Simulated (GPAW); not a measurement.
# P K-edge XANES of SnP (I4mm), part 3 of 3

Aim: the dependence of the P K near-edge features of SnP (I4mm) on volume.

GPAW 26.7.0; X-ray absorption from dipole matrix elements to empty bands, plane-wave PAW LDA.

So far. Step 4 (Spectrum with XCH, P atom 2): The total-energy difference is 2146.40 eV. One term is added: -15.84 eV, since the hole is spin-paired here and a spin-polarised one costs that much less in the free atom (computed apart). The photon energy is then 2130.56 eV. The functional leaves an error in such absolute values: in the free atom LDA prices this hole 8.5 eV below PBE (computed apart), and PBE is itself good to a few eV. Step 6 (Spectrum with XCH, P atom 2): Against the first run the r.m.s.

## (7) Supercell without a hole, the energy reference

Level of this step: plane-wave PAW DFT, LDA, self-consistent field (GPAW).

The cell changes for the next run, so it gets a reference energy of its own.

The cell differs from the one that the last finished run ended in (a 5.250 → 5.307 Å, b 5.250 → 5.307 Å, c 6.868 → 6.943 Å).

scf.py reads:

```python
import numpy as np
from ase import Atoms
from ase.parallel import parprint, paropen
from gpaw import GPAW, PW, FermiDirac, Mixer, MixerDif, setup_paths
from gpaw.test import gen
setup_paths.insert(0, '.')
gen('P', name='nch1s', xcname='LDA', corehole=(1, 0, 0), write_xml=True)
from gpaw.mpi import world
world.barrier()

atoms = Atoms('Sn4P4',
    cell=[[3.75279438, -3.75279438, 0],
     [-3.75279438, -3.75279438, 0],
     [0, 3.75279438, -5.84127197]],
    scaled_positions=[[0, 0, 0],
     [0.75, 0.25, 0.5],
     [0.5, 0.5, 0],
     [0.25, 0.75, 0.5],
     [0.786, 0.786, 0.572],
     [0.536, 0.036, 0.072],
     [0.286, 0.286, 0.572],
     [0.036, 0.536, 0.072]],
    pbc=True)
atoms.calc = calc = GPAW(legacy_gpaw=True, mode=PW(430), xc='LDA', setups={4: 'nch1s'},
    kpts={'size': (4, 4, 4), 'gamma': True}, occupations=FermiDirac(0.1),
    charge=0, mixer=Mixer(0.1, 5, 50), maxiter=150,
    convergence={'density': 0.0001}, txt='scf.txt')
energy = atoms.get_potential_energy() + calc.get_reference_energy()
ef = calc.get_fermi_level()
out = dict(energy=energy, fermi=ef, forces=atoms.get_forces().tolist())
parprint(f'all-electron energy {energy:.4f} eV, Fermi level {ef:.4f} eV')
ev = np.array([[calc.get_eigenvalues(k, s) for k in range(len(calc.get_ibz_k_points()))] for s in range(calc.get_number_of_spins())])
out['homo'], out['lumo'], out['counts'] = ev[ev < ef].max(), ev[ev > ef].min(), sorted(set((ev < ef).sum((0, 2)).tolist()))
out['filled'] = (ev[:, 0] < ef).sum(1).tolist()
import json
with paropen('out.json', 'w') as f:
    json.dump(out, f)
```

On the command line:

```console
$ OMP_NUM_THREADS=1 mpirun -n 2 gpaw python scf.py
```

Numbers of over 12 decimals in the logs are rounded to 6 here.

The program printed:

```text
Input parameters:
  convergence: {density: 0.0001}
  kpts: {gamma: True,
         size: (4, 4, 4)}
  maxiter: 150
  mixer: {backend: pulay,
          beta: 0.1,
          method: separate,
          nmaxold: 5,
          weight: 50}
  mode: {ecut: 430.0,
         name: pw}
  occupations: {fixmagmom: False,
                name: fermi-dirac,
                width: 0.1}
  setups: {4: nch1s}

Initialize ...

[...]
<dir> UserWarning: Initial realspace grid (27,27,35) inconsistent with symmetries.
  warnings.warn(
<dir> UserWarning: Using symmetrized grid: (35,35,35).

  warnings.warn('Using symmetrized grid: ({},{},{}).\n'.format(*N_c))
<dir> UserWarning: Initial realspace grid (27,27,35) inconsistent with symmetries.
  warnings.warn(
<dir> UserWarning: Using symmetrized grid: (35,35,35).

  warnings.warn('Using symmetrized grid: ({},{},{}).\n'.format(*N_c))
all-electron energy -708595.7103 eV, Fermi level 8.0419 eV
[key lines of the parts left out:]
Converged after 12 iterations.
Dipole moment: (-0.000000, -3.350489, 14.739725) |e|*Ang
Free energy:    -42.985456
Fermi level: 8.04186
```

Run time: 41 s. Hardware: 2 MPI ranks of Arm Neoverse V1, shared host; peak memory 0.26 GiB.

Reference energy: -708595.710 eV with the cores included.

## (8) Spectrum with XCH, P atom 2

Shorter bonds are expected to push antibonding states and scattering resonances up, and longer ones down; the cell is scaled to test that.

Changed against the first core-hole run: volume scale from 1 to 0.94.

xas.py reads:

```python
import numpy as np
from ase import Atoms
from ase.parallel import parprint, paropen
from gpaw import GPAW, PW, FermiDirac, Mixer, MixerDif, setup_paths
from gpaw.test import gen
setup_paths.insert(0, '.')
gen('P', name='fch1s', xcname='LDA', corehole=(1, 0, 1), write_xml=True)
from gpaw.mpi import world
world.barrier()

atoms = Atoms('Sn4P4',
    cell=[[3.75279438, -3.75279438, 0],
     [-3.75279438, -3.75279438, 0],
     [0, 3.75279438, -5.84127197]],
    scaled_positions=[[0, 0, 0],
     [0.75, 0.25, 0.5],
     [0.5, 0.5, 0],
     [0.25, 0.75, 0.5],
     [0.786, 0.786, 0.572],
     [0.536, 0.036, 0.072],
     [0.286, 0.286, 0.572],
     [0.036, 0.536, 0.072]],
    pbc=True)
atoms.calc = calc = GPAW(legacy_gpaw=True, mode=PW(430), xc='LDA', setups={4: 'fch1s'},
    kpts={'size': (4, 4, 4), 'gamma': True}, occupations=FermiDirac(0.1),
    charge=-1, mixer=Mixer(0.1, 5, 50), maxiter=150,
    convergence={'density': 0.0001}, txt='scf.txt')
energy = atoms.get_potential_energy() + calc.get_reference_energy()
ef = calc.get_fermi_level()
out = dict(energy=energy, fermi=ef, forces=atoms.get_forces().tolist())
parprint(f'all-electron energy {energy:.4f} eV, Fermi level {ef:.4f} eV')
ev = np.array([[calc.get_eigenvalues(k, s) for k in range(len(calc.get_ibz_k_points()))] for s in range(calc.get_number_of_spins())])
out['homo'], out['lumo'], out['counts'] = ev[ev < ef].max(), ev[ev > ef].min(), sorted(set((ev < ef).sum((0, 2)).tolist()))
out['filled'] = (ev[:, 0] < ef).sum(1).tolist()

from ase.units import Ha
from gpaw.xas import dipole_matrix_elements
nb = int(calc.get_number_of_electrons() / 2) + 101
top, nb = nb, nb + 8 + nb // 12
nscf = calc.fixed_density(kpts={'size': (5, 5, 5), 'gamma': True}, nbands=nb,
    convergence={'bands': top, 'eigenstates': 1e-5}, maxiter=60, txt='nscf.txt')
cell = atoms.cell.array
ops = [cell.T @ U.T @ np.linalg.inv(cell.T) for U in nscf.wfs.kd.symmetry.op_scc]
E = np.arange(-6, 34, 0.1)
fwhm = np.interp(E, [4, 25], [0.9, 3.5])
Y, X, zero, highest = 0, 0, 1e9, 1e9
for spin in range(nscf.get_number_of_spins()):
    wfs = nscf.wfs
    A = dipole_matrix_elements(wfs.setups[4])
    eps = np.zeros((wfs.kd.nibzkpts, nb))
    d = np.zeros((3, A.shape[1], wfs.kd.nibzkpts, nb), complex)
    for kpt in wfs.kpt_u:
        if kpt.s == spin and 4 in kpt.P_ani:
            eps[kpt.k] = kpt.eps_n * Ha
            d[:, :, kpt.k] = (kpt.weight * wfs.nspins / 2) ** 0.5 * np.inner(A, kpt.P_ani[4])
    world.sum(eps)
    world.sum(d)
    T = np.einsum('amkn,bmkn->abkn', d, d.conj()).real
    T = sum(np.einsum('ai,ijkn,bj->abkn', R, T, R) for R in ops) / len(ops)
    empty = eps > ef
    zero, highest = min(zero, eps[empty].min()), min(highest, eps[:, top - 1].min())
    lines = [(eps, T, empty)] if spin == 0 else lines + [(eps, T, empty)]
for eps, T, empty in lines:
    f = np.einsum('aakn->akn', T).reshape(3, -1)
    x = eps.ravel() - zero
    w = np.interp(x, E, fwhm) / 2.35482
    g = np.exp(-0.5 * ((E[:, None] - x) / w) ** 2) / (w * (2 * np.pi) ** 0.5)
    Y = Y + (f * empty.ravel()) @ g.T
    X = X + (f * ~empty.ravel()) @ g.T
out.update(E=E.round(2).tolist(), xas=Y.tolist(), xes=X.tolist(), zero=zero, valid=highest - zero, nk=len(eps), nb=nb)
for i in range(0, len(E), 10):
    parprint(f'{E[i]:7.2f}', *(f'{v:10.3e}' for v in Y[:, i]))
import json
with paropen('out.json', 'w') as f:
    json.dump(out, f)
```

On the command line:

```console
$ OMP_NUM_THREADS=1 mpirun -n 2 gpaw python xas.py
```

The program printed:

```text
Input parameters:
  charge: -1
  convergence: {density: 0.0001}
  kpts: {gamma: True,
         size: (4, 4, 4)}
  maxiter: 150
  mixer: {backend: pulay,
          beta: 0.1,
          method: separate,
          nmaxold: 5,
          weight: 50}
  mode: {ecut: 430.0,
         name: pw}
  occupations: {fixmagmom: False,
                name: fermi-dirac,
                width: 0.1}
  setups: {4: fch1s}

Initialize ...

[...]
warnings.warn('Using symmetrized grid: ({},{},{}).\n'.format(*N_c))
<dir> UserWarning: Initial realspace grid (27,27,35) inconsistent with symmetries.
  warnings.warn(
<dir> UserWarning: Using symmetrized grid: (35,35,35).

  warnings.warn('Using symmetrized grid: ({},{},{}).\n'.format(*N_c))
all-electron energy -706449.1871 eV, Fermi level 8.1878 eV
[...]
32.00  3.389e-06  3.389e-06  3.851e-06
  33.00  3.553e-06  3.553e-06  3.778e-06
[key lines of the parts left out:]
Converged after 15 iterations.
Dipole moment: (-0.000000, -3.109753, 14.740853) |e|*Ang
Free energy:    -54.029832
Fermi level: 8.18782
```

The job ended after 3.4 min (2 MPI ranks; peak memory 0.41 GiB).

| E (eV) | first run | this run |
| --- | --- | --- |
| -2.0 | 0.00 | 0.00 |
| -1.0 | 0.01 | 0.01 |
| 0.0 | 0.77 | 0.81 |
| 1.0 | 0.64 | 0.68 |
| 2.0 | 1.66 | 1.68 |
| 3.0 | 1.92 | 1.85 |
| 4.0 | 2.46 | 2.30 |
| 5.0 | 1.57 | 1.57 |
| 6.0 | 1.18 | 1.22 |
| 7.0 | 0.98 | 1.06 |
| 8.0 | 0.56 | 0.73 |
| 9.0 | 0.43 | 0.46 |
| 10.0 | 0.50 | 0.51 |
| 11.0 | 0.68 | 0.66 |
| 12.0 | 0.83 | 0.82 |
| 13.0 | 0.85 | 0.84 |
| 14.0 | 0.81 | 0.79 |
| 15.0 | 0.84 | 0.80 |
| 16.0 | 0.85 | 0.83 |
| 17.0 | 0.80 | 0.81 |
| 18.0 | 0.77 | 0.77 |
| 19.0 | 0.78 | 0.76 |
| 20.0 | 0.80 | 0.76 |
| 21.0 | 0.84 | 0.78 |
| 22.0 | 0.90 | 0.82 |
| 23.0 | 0.99 | 0.89 |
| 24.0 | 1.07 | 0.99 |
| 25.0 | 1.10 | 1.09 |
| 26.0 | 1.04 | 1.12 |
| 27.0 | 0.94 | 1.05 |
| 28.0 | 0.86 | 0.93 |
| 29.0 | 0.84 | 0.84 |
| 30.0 | 0.90 | 0.81 |

Against the first run the r.m.s. difference is 6 %. The highest intensity below 16 eV goes from 3.9 eV (2.48) to 3.9 eV (2.31).

The photon energy of the zero moves by +0.12 eV.

## (9) Supercell without a hole, the energy reference

The cell changes for the next run, so it gets a reference energy of its own.

The cell differs from the one that the last finished run ended in (a 5.307 → 5.524 Å, b 5.307 → 5.524 Å, c 6.943 → 7.227 Å).

scf.py: that of step 7 with these lines changed.

```diff
@@ -11,5 +11,5 @@
 atoms = Atoms('Sn4P4',
-    cell=[[3.75279438, -3.75279438, 0],
-     [-3.75279438, -3.75279438, 0],
-     [0, 3.75279438, -5.84127197]],
+    cell=[[3.90613672, -3.90613672, 0],
+     [-3.90613672, -3.90613672, 0],
+     [0, 3.90613672, -6.07995126]],
     scaled_positions=[[0, 0, 0],
```

On the command line:

```console
$ OMP_NUM_THREADS=1 mpirun -n 2 gpaw python scf.py
```

The program printed:

```text
Input parameters:
  convergence: {density: 0.0001}
  kpts: {gamma: True,
         size: (4, 4, 4)}
  maxiter: 150
  mixer: {backend: pulay,
          beta: 0.1,
          method: separate,
          nmaxold: 5,
          weight: 50}
  mode: {ecut: 430.0,
         name: pw}
  occupations: {fixmagmom: False,
                name: fermi-dirac,
                width: 0.1}
  setups: {4: nch1s}

Initialize ...

[...]
<dir> UserWarning: Initial realspace grid (27,27,35) inconsistent with symmetries.
  warnings.warn(
<dir> UserWarning: Using symmetrized grid: (35,35,35).

  warnings.warn('Using symmetrized grid: ({},{},{}).\n'.format(*N_c))
<dir> UserWarning: Initial realspace grid (27,27,35) inconsistent with symmetries.
  warnings.warn(
<dir> UserWarning: Using symmetrized grid: (35,35,35).

  warnings.warn('Using symmetrized grid: ({},{},{}).\n'.format(*N_c))
all-electron energy -708595.5313 eV, Fermi level 6.4905 eV
[key lines of the parts left out:]
Converged after 14 iterations.
Dipole moment: (0.000000, -2.978795, 15.143442) |e|*Ang
Free energy:    -42.810559
Fermi level: 6.49051
```

Wall time 48 s (2 MPI ranks); peak memory 0.26 GiB.

Reference energy: -708595.531 eV with the cores included.

## (10) Spectrum with XCH, P atom 2

Shorter bonds are expected to push antibonding states and scattering resonances up, and longer ones down; the cell is scaled to test that.

Changed against the first core-hole run: volume scale from 1 to 1.06.

xas.py: that of step 8 with these lines changed.

```diff
@@ -11,5 +11,5 @@
 atoms = Atoms('Sn4P4',
-    cell=[[3.75279438, -3.75279438, 0],
-     [-3.75279438, -3.75279438, 0],
-     [0, 3.75279438, -5.84127197]],
+    cell=[[3.90613672, -3.90613672, 0],
+     [-3.90613672, -3.90613672, 0],
+     [0, 3.90613672, -6.07995126]],
     scaled_positions=[[0, 0, 0],
@@ -37,3 +37,3 @@
 from gpaw.xas import dipole_matrix_elements
-nb = int(calc.get_number_of_electrons() / 2) + 101
+nb = int(calc.get_number_of_electrons() / 2) + 113
 top, nb = nb, nb + 8 + nb // 12
```

On the command line:

```console
$ OMP_NUM_THREADS=1 mpirun -n 2 gpaw python xas.py
```

The program printed:

```text
Input parameters:
  charge: -1
  convergence: {density: 0.0001}
  kpts: {gamma: True,
         size: (4, 4, 4)}
  maxiter: 150
  mixer: {backend: pulay,
          beta: 0.1,
          method: separate,
          nmaxold: 5,
          weight: 50}
  mode: {ecut: 430.0,
         name: pw}
  occupations: {fixmagmom: False,
                name: fermi-dirac,
                width: 0.1}
  setups: {4: fch1s}

Initialize ...

[...]
warnings.warn('Using symmetrized grid: ({},{},{}).\n'.format(*N_c))
<dir> UserWarning: Initial realspace grid (27,27,35) inconsistent with symmetries.
  warnings.warn(
<dir> UserWarning: Using symmetrized grid: (35,35,35).

  warnings.warn('Using symmetrized grid: ({},{},{}).\n'.format(*N_c))
all-electron energy -706449.2576 eV, Fermi level 6.5416 eV
[...]
32.00  3.248e-06  3.248e-06  3.415e-06
  33.00  2.937e-06  2.937e-06  3.211e-06
[key lines of the parts left out:]
Converged after 16 iterations.
Dipole moment: (0.000000, -2.669330, 15.150578) |e|*Ang
Free energy:    -54.115938
Fermi level: 6.54161
```

Elapsed: 3.9 min, on 2 MPI ranks; peak memory 0.43 GiB.

| E (eV) | first run | this run |
| --- | --- | --- |
| -2.0 | 0.00 | 0.00 |
| -1.0 | 0.01 | 0.01 |
| 0.0 | 0.77 | 0.73 |
| 1.0 | 0.64 | 0.60 |
| 2.0 | 1.66 | 1.67 |
| 3.0 | 1.92 | 2.04 |
| 4.0 | 2.46 | 2.55 |
| 5.0 | 1.57 | 1.52 |
| 6.0 | 1.18 | 1.16 |
| 7.0 | 0.98 | 0.79 |
| 8.0 | 0.56 | 0.46 |
| 9.0 | 0.43 | 0.42 |
| 10.0 | 0.50 | 0.52 |
| 11.0 | 0.68 | 0.71 |
| 12.0 | 0.83 | 0.85 |
| 13.0 | 0.85 | 0.86 |
| 14.0 | 0.81 | 0.84 |
| 15.0 | 0.84 | 0.88 |
| 16.0 | 0.85 | 0.84 |
| 17.0 | 0.80 | 0.79 |
| 18.0 | 0.77 | 0.79 |
| 19.0 | 0.78 | 0.81 |
| 20.0 | 0.80 | 0.85 |
| 21.0 | 0.84 | 0.91 |
| 22.0 | 0.90 | 0.98 |
| 23.0 | 0.99 | 1.05 |
| 24.0 | 1.07 | 1.08 |
| 25.0 | 1.10 | 1.04 |
| 26.0 | 1.04 | 0.96 |
| 27.0 | 0.94 | 0.88 |
| 28.0 | 0.86 | 0.87 |
| 29.0 | 0.84 | 0.92 |
| 30.0 | 0.90 | 0.97 |

Against the first run the r.m.s. difference is 6 %. The highest intensity below 16 eV goes from 3.9 eV (2.48) to 3.8 eV (2.61).

The photon energy of the zero moves by -0.13 eV.

## (11) The volumes side by side

| volume | nearest distance (Å) | shift of the zero (eV) | maximum 1 (eV above own zero) | maximum 2 (eV above own zero) | maximum 3 (eV above own zero) |
| --- | --- | --- | --- | --- | --- |
| 0.91 | 2.473 | +0.18 | 0.4 | 2.4 | 3.9 |
| 0.94 | 2.500 | +0.12 | 0.3 | 2.4 | 3.9 |
| 1 | 2.552 | +0.00 | 0.3 | 2.4 | 3.9 |
| 1.06 | 2.602 | -0.13 | 0.3 | 2.5 | 3.8 |

The curves, each shifted by its zero's change so that they share one photon-energy axis, counted from the zero at V × 1:

| E (eV) | V × 0.91 | V × 0.94 | V × 1 | V × 1.06 |
| --- | --- | --- | --- | --- |
| -2.0 | 0.00 | 0.00 | 0.00 | 0.00 |
| -1.0 | 0.00 | 0.00 | 0.01 | 0.03 |
| 0.0 | 0.50 | 0.66 | 0.77 | 0.83 |
| 1.0 | 0.76 | 0.70 | 0.64 | 0.63 |
| 2.0 | 1.40 | 1.51 | 1.66 | 1.85 |
| 3.0 | 1.81 | 1.84 | 1.92 | 2.11 |
| 4.0 | 2.19 | 2.31 | 2.46 | 2.43 |
| 5.0 | 1.65 | 1.62 | 1.57 | 1.45 |
| 6.0 | 1.36 | 1.28 | 1.18 | 1.13 |
| 7.0 | 1.03 | 1.06 | 0.98 | 0.74 |
| 8.0 | 0.94 | 0.79 | 0.56 | 0.44 |
| 9.0 | 0.51 | 0.47 | 0.43 | 0.42 |
| 10.0 | 0.50 | 0.50 | 0.50 | 0.54 |
| 11.0 | 0.62 | 0.64 | 0.68 | 0.73 |
| 12.0 | 0.80 | 0.81 | 0.83 | 0.86 |
| 13.0 | 0.85 | 0.85 | 0.85 | 0.85 |
| 14.0 | 0.80 | 0.79 | 0.81 | 0.85 |
| 15.0 | 0.77 | 0.79 | 0.84 | 0.88 |
| 16.0 | 0.80 | 0.83 | 0.85 | 0.83 |
| 17.0 | 0.81 | 0.81 | 0.80 | 0.79 |
| 18.0 | 0.78 | 0.77 | 0.77 | 0.79 |
| 19.0 | 0.76 | 0.76 | 0.78 | 0.81 |
| 20.0 | 0.75 | 0.76 | 0.80 | 0.85 |
| 21.0 | 0.76 | 0.78 | 0.84 | 0.91 |
| 22.0 | 0.77 | 0.81 | 0.90 | 0.99 |
| 23.0 | 0.82 | 0.88 | 0.99 | 1.06 |
| 24.0 | 0.91 | 0.98 | 1.07 | 1.08 |
| 25.0 | 1.03 | 1.08 | 1.10 | 1.03 |
| 26.0 | 1.12 | 1.12 | 1.04 | 0.94 |
| 27.0 | 1.12 | 1.07 | 0.94 | 0.88 |
| 28.0 | 1.03 | 0.95 | 0.86 | 0.87 |
| 29.0 | 0.90 | 0.84 | 0.84 | 0.92 |
| 30.0 | 0.81 | 0.81 | 0.90 | 0.98 |

## (12) Outcome

```json
{
  "absorber and edge": "P K, atom 2 of the ground-state input (counted from 1)",
  "surroundings": "1 Sn at 2.55 Å and 4 Sn at 2.74 Å (distorted square pyramidal, site symmetry 4mm)",
  "highest intensity below 16 eV": "3.9 eV above the zero, height 2.48",
  "photon energy of the zero, with the added terms": "2130.6 eV (raw 2146.4 eV; LDA puts this hole about 8 eV below PBE, itself good to a few eV)"
}
```

**Reading.** From V × 0.91 to V × 1.06 the nearest distance grows by 0.129 Å and the zero moves by -0.31 eV. Above their own zero, the maxima move from 0.4 to 0.3 eV, from 2.4 to 2.5 eV and from 3.9 to 3.8 eV. The P K edge of atom 2, with 1 Sn at 2.55 Å and 4 Sn at 2.74 Å (distorted square pyramidal, site symmetry 4mm), has its highest intensity of the first 16 eV at 3.9 eV above the zero, near 2134 eV in photon energy (LDA puts this hole about 8 eV below PBE, itself good to a few eV), 2.5 times the mean level of the first 20 eV (Gaussian full width 0.9 eV up to 4 eV, rising linearly to 3.5 eV at 25 eV). At the P K edge of atom 2 polarisation matters most near 2.1 eV, where the curves differ by 1.7 on this scale. The primitive cell holds an odd number of electrons, so a spin-paired run has to come out metallic; that is right for a metal, but some such compounds are magnetic or distorted insulators. The holes are only 5.4 Å apart, so the shape is probably not converged with cell size; no larger cell was run here. The mesh is coarse (0.25 Å⁻¹ between points), so small maxima may be mesh ripples. The structure is a published determination, not relaxed.

[Banner, clock and machine lines of the logs are left out without a mark of their own.]

[Logs are printed without paths, hosts, clocks, repeated set-up lines and the standing remarks that a program may print on its own settings, such as how far it seeks lower states.]

[Hosts, paths, dates, database ids (printed as entryN), source tags and the programs' standing remarks are cut or masked in the printed files.]

[Lists of maxima count a maximum above −3 eV only where it reaches 4 % of the highest in the window and stands out from its surroundings by 2 % of it (1.5 % where it reaches 55 %); shoulders and weaker maxima are passed over, and of the rest the first, up to two pre-edge ones and the few strongest are named.]
